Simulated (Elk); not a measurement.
**Dielectric function and optical constants of NaScSe2**

Wanted: where NaScSe2 starts to absorb, how strongly, and its refractive index.

Calculated with Elk 11.2.3 (patched build); DFT, PBE, all-electron APW+lo, Dirac cores, scalar-relativistic bands, independent-particle optical response without local fields.

### 1. Set-up

The structure is trigonal, space group R-3m (No. 166). Conventional cell: a = 3.919 Å, b = 3.919 Å, c = 20.708 Å, α = 90.00°, β = 90.00°, γ = 120.00°. Nearest to Se lie 3 Sc at 2.72 Å and 3 Na at 2.98 Å. Sc has 6 Se at 2.72 Å nearest. Nearest to Na lie 6 Se at 2.98 Å. Farther neighbours and most contacts between anions are not listed.

### 2. Ground state

The self-consistent density comes first; it also tells whether there is a gap, which decides the occupations and the need for a Drude term.

This step: DFT, PBE, all-electron APW+lo, Dirac cores, scalar-relativistic bands, ground state (Elk 11.2.3 (patched build)).

elk.in

```
tasks
  0
  120

xctype
  20

nempty
  14

lorbcnd
  .true.

rgkmax
  7.0

swidth
  0.0018375

maxscl
  100

epsengy
  1e-05

sppath
  './'

avec
  3.703012762103 2.137935415013 13.044155828671
  -3.703012762103 2.137935415013 13.044155828671
  0.000000000000 -4.275870830025 13.044155828671

atoms
  3
  'Se.in'
  2
  0.760420000000 0.760420000000 0.760420000000   0.000 0.000 0.000
  0.239580000000 0.239580000000 0.239580000000   0.000 0.000 0.000
  'Sc.in'
  1
  0.500000000000 0.500000000000 0.500000000000   0.000 0.000 0.000
  'Na.in'
  1
  0.000000000000 0.000000000000 0.000000000000   0.000 0.000 0.000

ngridk
  9 9 9
```

Command:

```
$ OMP_NUM_THREADS=4 elk
```

Numbers of over 12 decimals in the logs are rounded to 6 here.

Log:

```text
┌─────────────────────────┐
│ Elk code version 11.2.3 │
└─────────────────────────┘

All units are atomic (Hartree, Bohr, etc.)

┌─────────────────────────────────────────────────┐
│ Ground-state run starting from atomic densities │
└─────────────────────────────────────────────────┘

Lattice vectors :
   3.703012762       2.137935415       13.04415583
  -3.703012762       2.137935415       13.04415583
   0.000000000      -4.275870830       13.04415583

Reciprocal lattice vectors :
  0.8483882869      0.4898172058      0.1605619505
 -0.8483882869      0.4898172058      0.1605619505
  0.1333073706E-16 -0.9796344116      0.1605619505

Unit cell volume      :    619.6080036
Brillouin zone volume :   0.4003341016

Muffin-tin inner radius fraction :   0.1000000000E-01

Nuclei treated as point charges

Species : 1 (Se)
 parameters loaded from : Se.in
 name : selenium
 nuclear charge    :   -34.00000000
 electronic charge :    34.00000000
 atomic mass :    143935.2749
 muffin-tin radius :    2.400000000
 number of radial points in muffin-tin :    993
 inner part over the whole radius :   0.9976188588E-02
 number on inner part of muffin-tin    :    703
 approximate nuclear radius :   0.7785908700E-04
 number of mesh points to nuclear radius :    342
 atomic positions (lattice), magnetic fields (Cartesian) :
  1 :   0.26042000  0.26042000  0.26042000    0.00000000  0.00000000  0.00000000
  2 :  -0.26042000 -0.26042000 -0.26042000    0.00000000  0.00000000  0.00000000

Species : 2 (Sc)
 parameters loaded from : Sc.in
 name : scandium
 nuclear charge    :   -21.00000000
 electronic charge :    21.00000000
 atomic mass :    81949.61073
 muffin-tin radius :    2.400000000
 number of radial points in muffin-tin :    993
 inner part over the whole radius :   0.9898716403E-02
 number on inner part of muffin-tin    :    698
 approximate nuclear radius :   0.6711386133E-04
 number of mesh points to nuclear radius :    323
 atomic positions (lattice), magnetic fields (Cartesian) :
  1 :   0.00000000  0.00000000  0.00000000    0.00000000  0.00000000  0.00000000

Species : 3 (Na)
 parameters loaded from : Na.in
 name : sodium
 nuclear charge    :   -11.00000000
 electronic charge :    11.00000000
 atomic mass :    41907.78703
 muffin-tin radius :    2.200000000
 number of radial points in muffin-tin :    793
 inner part over the whole radius :   0.9883648912E-02
 number on inner part of muffin-tin    :    551
 approximate nuclear radius :   0.5574345702E-04
 number of mesh points to nuclear radius :    238
 atomic positions (lattice), magnetic fields (Cartesian) :
  1 :   0.50000000  0.50000000  0.50000000    0.00000000  0.00000000  0.00000000

Total number of atoms per unit cell :    4
Total muffin-tin volume :    218.3197455
 ratio of muffin-tin to unit cell volume :   0.3523513967

Spin treatment :
 spin-unpolarised

Number of Bravais lattice symmetries :   12
Number of crystal symmetries         :   12
Crystal has inversion symmetry
Real symmetric eigensolver will be used

k-point grid :      9     9     9
k-point offset :    0.000000000       0.000000000       0.000000000
k-point set is reduced with full crystal symmetry group
Total number of k-points :       85

Muffin-tin radius times maximum |G+k| :    7.000000000
 using average radius
Maximum |G+k| for APW functions       :    2.978723404
Maximum (1/2)|G+k|²                   :    4.436396560
Maximum |G| for potential and density :    12.00000000
Constant for pseudocharge density :    7
 order of it for each species :   14  14  14
 order of it for pair densities of each species (exact exchange by exxq0 0: 14) :   10  10   8
Radial integration step length :    1

G-vector grid sizes :     54    54    54
Number of G-vectors :    18067

Maximum angular momentum used for
 APW functions            :    8
 outer part of muffin-tin :    6
 inner part of muffin-tin :    2

Total nuclear charge    :   -100.0000000
Total core charge       :    48.00000000
Total valence charge    :    52.00000000
Total excess charge     :    0.000000000
Total electronic charge :    100.0000000

Effective Wigner radius, rₛ :    1.139399794

Number of empty states         :     56
Total number of valence states :     83
Total number of core states    :     48

Conduction state local-orbitals added automatically
Third-order local-orbitals added for an l without core states : F
Total number of local-orbitals :    247

Exchange-correlation functional :     20     0     0
 Perdew-Burke-Ernzerhof, Phys. Rev. Lett. 77, 3865 (1996)
 gradient requirement :    1
 generalised gradient approximation (GGA)

Smearing type :    3
 Fermi-Dirac
Smearing width :   0.1837500000E-02
Effective electronic temperature (K) :    580.2366081

Mixing type :    3
 Broyden mixing, J. Phys. A: Math. Gen. 17, L317 (1984)

Kohn-Sham potential initialised from atomic data

┌──────────────────────────────┐
│ Self-consistent loop started │
└──────────────────────────────┘

┌─────────────────┐
│ Loop number : 1 │
└─────────────────┘

Energies :
 Fermi                       :     0.62125133369817E-01
 sum of occupied eigenvalues :     -3356.0163751781
 electron kinetic            :      5910.3204396676
 core electron kinetic       :      5388.3077047984
 Coulomb                     :     -11468.714271371
 Coulomb potential           :     -8956.9073920344
 nuclear-nuclear             :     -693.50086208944
 electron-nuclear            :     -12607.498954008
 Hartree                     :      1832.2855447255
 Madelung                    :     -6990.2605753543
 xc potential                :     -309.42942281130
 exchange                    :     -225.05145972947
 correlation                 :     -4.621693
 electron entropic           :    -0.57960195080234E-11
 total energy                :     -5788.0669848532

Density of states at Fermi energy :   0.8069718988E-07
 (states/Hartree/unit cell)

Estimated indirect band gap :   0.7415222593E-01
 from k-point 1 to k-point 52
Estimated direct band gap   :   0.1059067096
 at k-point 1

Charges :
 core                        :    48.00000000
 valence                     :    52.00000000
 interstitial                :    5.669109371
 muffin-tins (core leakage)
  species : 1 (Se)
   atom 1                    :    32.74116596     (  0.5854397946E-04)
   atom 2                    :    32.74116596     (  0.5854397946E-04)
  species : 2 (Sc)
   atom 1                    :    18.82593314     ( -0.2162918680E-06)
  species : 3 (Na)
   atom 1                    :    10.02262556     ( -0.9715865312E-07)
 total in muffin-tins        :    94.33089063
 total calculated charge     :    99.99900561
 total charge                :    100.0000000
 error                       :   0.9943939692E-03

┌─────────────────┐
│ Loop number : 2 │
└─────────────────┘

Energies :
 Fermi                       :     0.63170071755190E-01
 sum of occupied eigenvalues :     -3355.9136103541
 electron kinetic            :      5909.2061148762
 core electron kinetic       :      5387.6991808456
 Coulomb                     :     -11468.694463188
 Coulomb potential           :     -8956.9279667889
 nuclear-nuclear             :     -693.50086208944
 electron-nuclear            :     -12607.438657268
 Hartree                     :      1832.2450561695
 Madelung                    :     -6990.2304797935
 xc potential                :     -308.19175844128
 exchange                    :     -225.05061035957
 correlation                 :     -4.621732
 electron entropic           :    -0.63924018140921E-11
 total energy                :     -5789.1606910951

Density of states at Fermi energy :   0.8917818809E-07
 (states/Hartree/unit cell)

Estimated indirect band gap :   0.7351491951E-01
 from k-point 1 to k-point 52
Estimated direct band gap   :   0.1050533980
 at k-point 1

Charges :
 core                        :    48.00000000
 valence                     :    52.00000000
 interstitial                :    5.670833831
 muffin-tins (core leakage)
  species : 1 (Se)
   atom 1                    :    32.73775446     (  0.5856432931E-04)
   atom 2                    :    32.73775446     (  0.5856432931E-04)
  species : 2 (Sc)
   atom 1                    :    18.83080562     ( -0.2162961490E-06)
  species : 3 (Na)
   atom 1                    :    10.02285163     ( -0.9715865534E-07)
 total in muffin-tins        :    94.32916617
 total calculated charge     :    99.99900528
 total charge                :    100.0000000
 error                       :   0.9947227677E-03

RMS change in Kohn-Sham potential (target) :   0.5141624477     (  0.1000000000E-05)
Absolute change in total energy (target)   :    1.093706242     (  0.1000000000E-04)

[... 13 loops left out ...]

┌──────────────────┐
│ Loop number : 16 │
└──────────────────┘

Energies :
 Fermi                       :     0.161670
 sum of occupied eigenvalues :     -3345.7544112924
 electron kinetic            :      5910.1511773328
 core electron kinetic       :      5387.6561479730
 Coulomb                     :     -11467.855691058
 Coulomb potential           :     -8957.4450157178
 nuclear-nuclear             :     -693.50086208944
 electron-nuclear            :     -12605.203989922
 Hartree                     :      1830.8491609539
 Madelung                    :     -6989.1331831989
 xc potential                :     -298.46057290744
 exchange                    :     -225.03763766047
 correlation                 :     -4.622856
 electron entropic           :    -0.42715743122204E-08
 total energy                :     -5787.3650073637

Density of states at Fermi energy :   0.8642146796E-04
 (states/Hartree/unit cell)

Estimated indirect band gap :   0.4730799149E-01
 from k-point 1 to k-point 52
Estimated direct band gap   :   0.7125931525E-01
 at k-point 1

Charges :
 core                        :    48.00000000
 valence                     :    52.00000000
 interstitial                :    5.711735839
 muffin-tins (core leakage)
  species : 1 (Se)
   atom 1                    :    32.60267205     (  0.5875474803E-04)
   atom 2                    :    32.60267205     (  0.5875474803E-04)
  species : 2 (Sc)
   atom 1                    :    19.04177954     ( -0.2163648443E-06)
  species : 3 (Na)
   atom 1                    :    10.04114051     ( -0.9715865623E-07)
 total in muffin-tins        :    94.28826416
 total calculated charge     :    99.99901777
 total charge                :    100.0000000
 error                       :   0.9822313963E-03

RMS change in Kohn-Sham potential (target) :   0.3578084405E-07 (  0.1000000000E-05)
Absolute change in total energy (target)   :   0.9230202522E-05 (  0.1000000000E-04)

Convergence targets achieved

┌──────────────────┐
│ Loop number : 17 │
└──────────────────┘

Energies :
 Fermi                       :     0.161670
 sum of occupied eigenvalues :     -3345.7544103134
 electron kinetic            :      5910.1511781619
 core electron kinetic       :      5387.6561483457
 Coulomb                     :     -11467.855690899
 Coulomb potential           :     -8957.4450154385
 nuclear-nuclear             :     -693.50086208944
 electron-nuclear            :     -12605.203989793
 Hartree                     :      1830.8491609838
 Madelung                    :     -6989.1331831796
 xc potential                :     -298.46057303671
 exchange                    :     -225.03763765739
 correlation                 :     -4.622856
 electron entropic           :    -0.42715819664738E-08
 total energy                :     -5787.3650063738

Density of states at Fermi energy :   0.8642163468E-04
 (states/Hartree/unit cell)

Estimated indirect band gap :   0.4730798419E-01
 from k-point 1 to k-point 52
Estimated direct band gap   :   0.7125930800E-01
 at k-point 1

Charges :
 core                        :    48.00000000
 valence                     :    52.00000000
 interstitial                :    5.711735802
 muffin-tins (core leakage)
  species : 1 (Se)
   atom 1                    :    32.60267205     (  0.5875474844E-04)
   atom 2                    :    32.60267205     (  0.5875474844E-04)
  species : 2 (Sc)
   atom 1                    :    19.04177959     ( -0.2163651622E-06)
  species : 3 (Na)
   atom 1                    :    10.04114051     ( -0.9715865668E-07)
 total in muffin-tins        :    94.28826420
 total calculated charge     :    99.99901777
 total charge                :    100.0000000
 error                       :   0.9822314433E-03

┌──────────────────────────────┐
│ Self-consistent loop stopped │
└──────────────────────────────┘

Wrote STATE.OUT
```

It took 62 s on 4 threads of Arm Neoverse V1, shared host; peak memory 0.26 GiB.

Read-outs, printed or worked out from the files:

| Quantity | Value |
| --- | --- |
| total energy | -5787 Ha |
| Fermi energy | 4.399 eV |
| DOS at the Fermi level | 3.18e-6 states/eV/cell |
| gap on the k-mesh | 1.287 eV |
| direct gap on the mesh | 1.939 eV |

There is a gap, 1.29 eV on this mesh (points off the mesh can give less), so no carriers' term is needed.

### 3. Independent particles

The spectrum is a sum over vertical transitions between filled and empty bands at the fixed density, so many empty bands are needed.

This step: DFT, PBE, all-electron APW+lo, Dirac cores, scalar-relativistic bands, independent-particle optical response without local fields (Elk 11.2.3 (patched build)).

elk.in, as its differences from that of step 2:

```diff
@@ -1,4 +1,7 @@
 tasks
-  0
-  120
+  121
+
+optcomp
+  1 1
+  3 3
 
@@ -17,9 +20,7 @@
 swidth
-  0.0018375
+  0.0055124
 
-maxscl
-  100
-
-epsengy
-  1e-05
+wplot
+  400 100 0
+  0.0 0.80849
```

Command:

```
$ OMP_NUM_THREADS=4 elk
```

Log:

```text
┌─────────────────────────────────┐
│ Elk code version 11.2.3 started │
└─────────────────────────────────┘

Info(readinput): the functional depends on the density's gradient
 muffin-tin radial points multiplied by    2.00000
 (not where nrmtscf is given)

┌────────────────────┐
│ Current task : 121 │
└────────────────────┘

Info(findsymcrys): atomic basis shift (lattice) :
  0.5000000000      0.5000000000      0.5000000000
See GEOMETRY.OUT for new atomic positions

Info(dielectric):
 dielectric tensor written to EPSILON_ij.OUT
 optical conductivity written to SIGMA_ij.OUT
 for components
  i = 1, j = 1
  i = 3, j = 3

┌──────────────────┐
│ Elk code stopped │
└──────────────────┘
```

The job ended after 8.5 s (4 threads; peak memory 0.06 GiB; 34 s of CPU time).

This step gave:

* electronic dielectric constant ε∞, mean over x, y and z (by symmetry where fewer were run): 8.037
* main peak of Im epsilon, first axis: 2.541 eV
* centre of weight of the strongest loss peak in the window: 16.91 eV

The Im ε has structure finer than the step of the table below, so its rows give means over 1 eV, whole bins alone (the curve runs from 0 to 21.9 eV). Peaks (eV: height): E ∥ x 2.5: 11.1, 4.2: 9.54, 7.3: 4.98; E ∥ z 4.3: 9.61, 7.3: 7.82.

Values under the direct gap are tails of Lorentzian lines. Im ε against photon energy; means over each step:

| photon energy (eV) | E ∥ x | E ∥ z |
| --- | --- | --- |
| 1 | 0.308 | 0.118 |
| 2 | 4.70 | 0.929 |
| 3 | 7.38 | 4.59 |
| 4 | 8.13 | 7.20 |
| 5 | 7.50 | 7.01 |
| 6 | 4.44 | 6.06 |
| 7 | 4.38 | 6.78 |
| 8 | 4.35 | 3.78 |
| 9 | 3.81 | 2.96 |
| 10 | 2.86 | 2.86 |
| 11 | 2.26 | 2.47 |
| 12 | 1.41 | 1.67 |
| 13 | 0.951 | 0.946 |
| 14 | 0.719 | 0.759 |
| 15 | 0.545 | 0.562 |
| 16 | 0.436 | 0.516 |
| 17 | 0.307 | 0.406 |
| 18 | 0.300 | 0.307 |
| 19 | 0.243 | 0.227 |
| 20 | 0.222 | 0.173 |
| 21 | 0.153 | 0.137 |

Table of Re ε by photon energy:

| photon energy (eV) | E ∥ x | E ∥ z |
| --- | --- | --- |
| 0.0 | 8.63 | 6.84 |
| 0.5 | 8.80 | 6.92 |
| 1.0 | 9.38 | 7.17 |
| 1.5 | 10.8 | 7.69 |
| 2.0 | 13.5 | 8.78 |
| 2.5 | 9.54 | 10.5 |
| 3.0 | 5.76 | 7.84 |
| 3.5 | 6.27 | 7.83 |
| 4.0 | 6.20 | 8.35 |
| 4.5 | 2.45 | 3.29 |
| 5.0 | 1.21 | 2.99 |
| 5.5 | -0.255 | 2.54 |
| 6.0 | -0.331 | 1.51 |
| 6.5 | 1.21 | 2.09 |
| 7.0 | 1.56 | 1.45 |
| 7.5 | 0.232 | -2.51 |
| 8.0 | 0.416 | -1.70 |
| 8.5 | -0.381 | -0.567 |
| 9.0 | -0.970 | -0.543 |
| 9.5 | -0.867 | -0.422 |
| 10.0 | -1.02 | -0.350 |
| 10.5 | -1.03 | -0.850 |
| 11.0 | -1.13 | -0.862 |
| 11.5 | -1.27 | -1.08 |
| 12.0 | -1.06 | -1.33 |
| 12.5 | -0.920 | -1.03 |
| 13.0 | -0.622 | -0.621 |
| 13.5 | -0.578 | -0.597 |
| 14.0 | -0.420 | -0.352 |
| 14.5 | -0.323 | -0.345 |
| 15.0 | -0.217 | -0.235 |
| 15.5 | -0.0881 | -0.0617 |
| 16.0 | -0.132 | -0.0681 |
| 16.5 | -0.00741 | 0.00793 |
| 17.0 | 0.139 | 0.0401 |
| 17.5 | 0.199 | 0.109 |
| 18.0 | 0.206 | 0.138 |
| 18.5 | 0.266 | 0.214 |
| 19.0 | 0.329 | 0.267 |
| 19.5 | 0.371 | 0.314 |
| 20.0 | 0.385 | 0.376 |
| 20.5 | 0.405 | 0.418 |
| 21.0 | 0.473 | 0.463 |
| 21.5 | 0.509 | 0.518 |

Values under the direct gap are tails of Lorentzian lines. Loss function −Im 1/ε at q → 0 against energy loss; read off at these points:

```csv
energy loss (eV),E ∥ x,E ∥ z
0.0,0,0
1.0,0.00303,0.00213
2.0,0.0207,0.00734
3.0,0.0867,0.0565
4.0,0.0764,0.0588
5.0,0.125,0.121
6.0,0.225,0.164
7.0,0.205,0.144
8.0,0.242,0.226
9.0,0.241,0.331
10.0,0.310,0.327
11.0,0.350,0.339
12.0,0.454,0.357
13.0,0.733,0.740
14.0,1.05,1.08
15.0,1.64,1.59
16.0,2.13,1.80
16.6,3.44,2.26
17.0,2.67,2.31
18.0,2.22,2.57
18.2,2.19,2.84
19.0,1.47,1.85
20.0,1.16,0.998
21.0,0.593,0.552
```

The refractive index n and extinction k by photon energy:

```
photon energy (eV)  n, E ∥ x  k, E ∥ x  n, E ∥ z  k, E ∥ z
                 0      2.94         0      2.62         0
                 2      3.72     0.555      2.96    0.0959
                 4      2.90      1.49      3.10      1.12
                 6      1.43      1.54      1.92      1.48
                 8      1.51      1.36      1.07      1.69
                10      1.00      1.42      1.16      1.30
                12     0.588      1.19     0.681      1.34
                14     0.444     0.786     0.493     0.771
                16     0.398     0.539     0.492     0.557
                18     0.541     0.295     0.498     0.333
                20     0.647     0.184     0.627     0.135
```

The reflectivity at normal incidence has structure finer than the step of the table below, so its rows give means over 1 eV, whole bins alone (the curve runs from 0 to 21.9 eV). Peaks (eV: height): E ∥ x 2.5: 38.2, 4.3: 36.1, 9.1: 35.2, 12.6: 41.6, 16.0: 29.1; E ∥ z 4.4: 35.6, 7.6: 46.4, 12.2: 46.8.

The reflectivity at normal incidence by photon energy; means over each step:

```csv
photon energy (eV),E ∥ x (%),E ∥ z (%)
1,26.0,20.9
2,33.7,25.1
3,30.4,27.5
4,32.8,31.6
5,35.2,30.3
6,28.8,29.0
7,24.3,34.3
8,27.2,38.3
9,33.3,28.3
10,32.0,27.4
11,36.2,32.0
12,40.3,41.0
13,37.2,38.2
14,33.9,32.4
15,30.1,29.5
16,26.7,21.8
17,16.6,19.1
18,11.5,15.1
19,7.47,9.74
20,5.81,6.16
21,3.87,3.73
```

At chosen wavelengths:

```csv
wavelength (nm),n x,k x,R (%) x,1/α x,n z,k z,R (%) z,1/α z
1550,3.01,0.031,25.2,3.9 µm,2.65,0.015,20.5,8.0 µm
1064,3.12,0.057,26.5,1.5 µm,2.70,0.026,21.2,3.3 µm
800,3.32,0.120,28.9,529 nm,2.79,0.043,22.3,1.5 µm
405,2.72,1.190,28.7,27 nm,2.89,0.816,26.8,39 nm
365,2.59,1.065,26.1,27 nm,2.90,0.782,26.6,37 nm
308,2.89,1.518,33.7,16 nm,3.11,1.154,31.8,21 nm
248,2.13,1.827,35.1,11 nm,2.30,1.514,30.2,13 nm
```

Below the direct gap, k and the depth come from the tails of the Lorentzian lines, not from transitions.

Rows near the edge hang on the gap, which this functional as a rule makes too small, and phonon-assisted absorption is left out.

### 4. Results

| Property | Result |
| --- | --- |
| electronic dielectric constant ε∞, mean over x, y and z (by symmetry where fewer were run) (independent particles) | 8.04 |
| main peak of Im epsilon, first axis | 2.54 eV |
| centre of weight of the strongest loss peak in the window, first axis | 16.9 eV |

**Reading.** At this level (PBE, independent particles) NaScSe2 has a mean ε∞ = 8.04 and n = 3.01 at 1550 nm (E ∥ x), and Im ε peaks at 2.5 eV (E ∥ x). On the mesh the gap is 1.29 eV and the least direct gap 1.94 eV, so on this mesh the band edges lie at different points. Distinct maxima of Im ε, read by a parabola through the highest points, lie at 2.54 eV (11), 3.15 eV (6.8), 4.25 eV (9.5) and 7.27 eV (5.0) for E ∥ x. The static values by axis are 8.63 (x), 6.84 (z). Excitons and phonon-assisted transitions are missing, and so are local fields; PBE gaps are as a rule too small, which pulls the onset down and ε∞ up. The sum runs over mesh points, so small or evenly spaced maxima can still be ripples of the mesh. Besides steps told in other documents, this task had 3 steps that ran out of time; those not told in a step above aren't shown.

[Machine, clock and banner lines and Python warnings are left out of the logs.]

[Logs are printed without paths, hosts, clocks, repeated set-up lines and the standing remarks that a program may print on its own settings, such as how far it seeks lower states.]

[Hosts, paths, dates, database ids (printed as entryN), source tags and the programs' standing remarks are cut or masked in the printed files.]
